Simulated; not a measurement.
Te2Mo, space group P-6m2: electronic bands.

Computed with an electronic-structure code: DFT LDA, scalar-relativistic, plane waves, PAW. Settings: cutoff 420 eV, 9×9×2 k-mesh, Gaussian occupations, smearing width 0.01 eV, band mesh 18×18×4, V/V0 1.03. Semilocal functionals usually give gaps that are too small, and light masses that are too light along with them. Spin–orbit coupling is left out, which can shift and split bands of the heavier elements. If the crystal is layered, the relaxed spacing and all that follows from it lack the dispersion forces that bind the layers.

Electronic bands along the path, in eV, zero at the Fermi level of the run; v1 is the highest filled band, c1 the lowest empty one:

```
    point     v4     v3     v2     v1    c1    c2    c3    c4
        Γ  -2.27  -1.44  -1.44  -1.21  2.73  2.73  3.04  3.04
  halfway  -2.30  -1.78  -1.57  -1.48  0.93  1.74  1.75  3.16
        M  -2.94  -2.32  -1.39  -0.77  0.96  1.26  2.81  3.29
  halfway  -3.38  -2.73  -2.28  -0.79  0.92  1.58  1.89  3.27
        K  -3.68  -3.54  -2.39  -0.62  0.62  1.26  2.13  3.76
  halfway  -3.17  -2.12  -1.40  -1.17  0.71  1.36  1.47  3.02
        Γ  -2.27  -1.44  -1.44  -1.21  2.73  2.73  3.04  3.04
  halfway  -2.27  -1.44  -1.44  -1.21  2.73  2.73  3.04  3.04
        A  -2.27  -1.44  -1.44  -1.21  2.73  2.73  3.04  3.04
  halfway  -2.30  -1.78  -1.57  -1.48  0.93  1.74  1.75  3.16
        L  -2.94  -2.32  -1.39  -0.77  0.96  1.26  2.81  3.29
  halfway  -3.38  -2.73  -2.28  -0.79  0.92  1.58  1.89  3.27
        H  -3.68  -3.54  -2.39  -0.62  0.62  1.26  2.13  3.76
  halfway  -3.17  -2.12  -1.40  -1.17  0.71  1.36  1.47  3.02
        A  -2.27  -1.44  -1.44  -1.21  2.73  2.73  3.04  3.04
jump to L  -2.94  -2.32  -1.39  -0.77  0.96  1.26  2.81  3.29
  halfway  -2.94  -2.32  -1.39  -0.77  0.96  1.26  2.81  3.29
        M  -2.94  -2.32  -1.39  -0.77  0.96  1.26  2.81  3.29
jump to H  -3.68  -3.54  -2.39  -0.62  0.62  1.26  2.13  3.76
  halfway  -3.68  -3.54  -2.39  -0.62  0.62  1.26  2.13  3.76
        K  -3.68  -3.54  -2.39  -0.62  0.62  1.26  2.13  3.76
```

**Question.** What does this show?

The 46 valence electrons fill 23 bands exactly, which allows a gap. On this path the gap is direct, 1.24 eV, with the valence top at K and the conduction bottom at K.

Wall times in the study that this comes from, which may hold more runs than are used here (LDA, Te2Mo, 3 atoms, cutoff 420 eV), all on 4 threads of Arm Neoverse V2, shared host:

| run | k-mesh | dense mesh | runs | wall time |
| --- | --- | --- | --- | --- |
| SCF | 6×6×1 | – | 1 | 0.78 s |
| cell relaxation | 9×9×2 | – | 8 | 9.9 to 20 s each |
| SCF, dense-mesh levels and bands, from a saved state | 9×9×2 | 18×18×4 | 6 | 14 to 17 s each |
| SCF and states at listed k-points, from a saved state | 9×9×2 | – | 15 | 3.7 to 33 s each |

[Launcher and loader lines and one remark on files are left out of these logs.]

[Logs are printed without paths, hosts, clocks, repeated set-up lines and the standing remarks that a program may print on its own settings, such as how far it seeks lower states.]

[Hosts, paths, dates, database ids (printed as entryN), source tags and the programs' standing remarks are cut or masked in the printed files.]
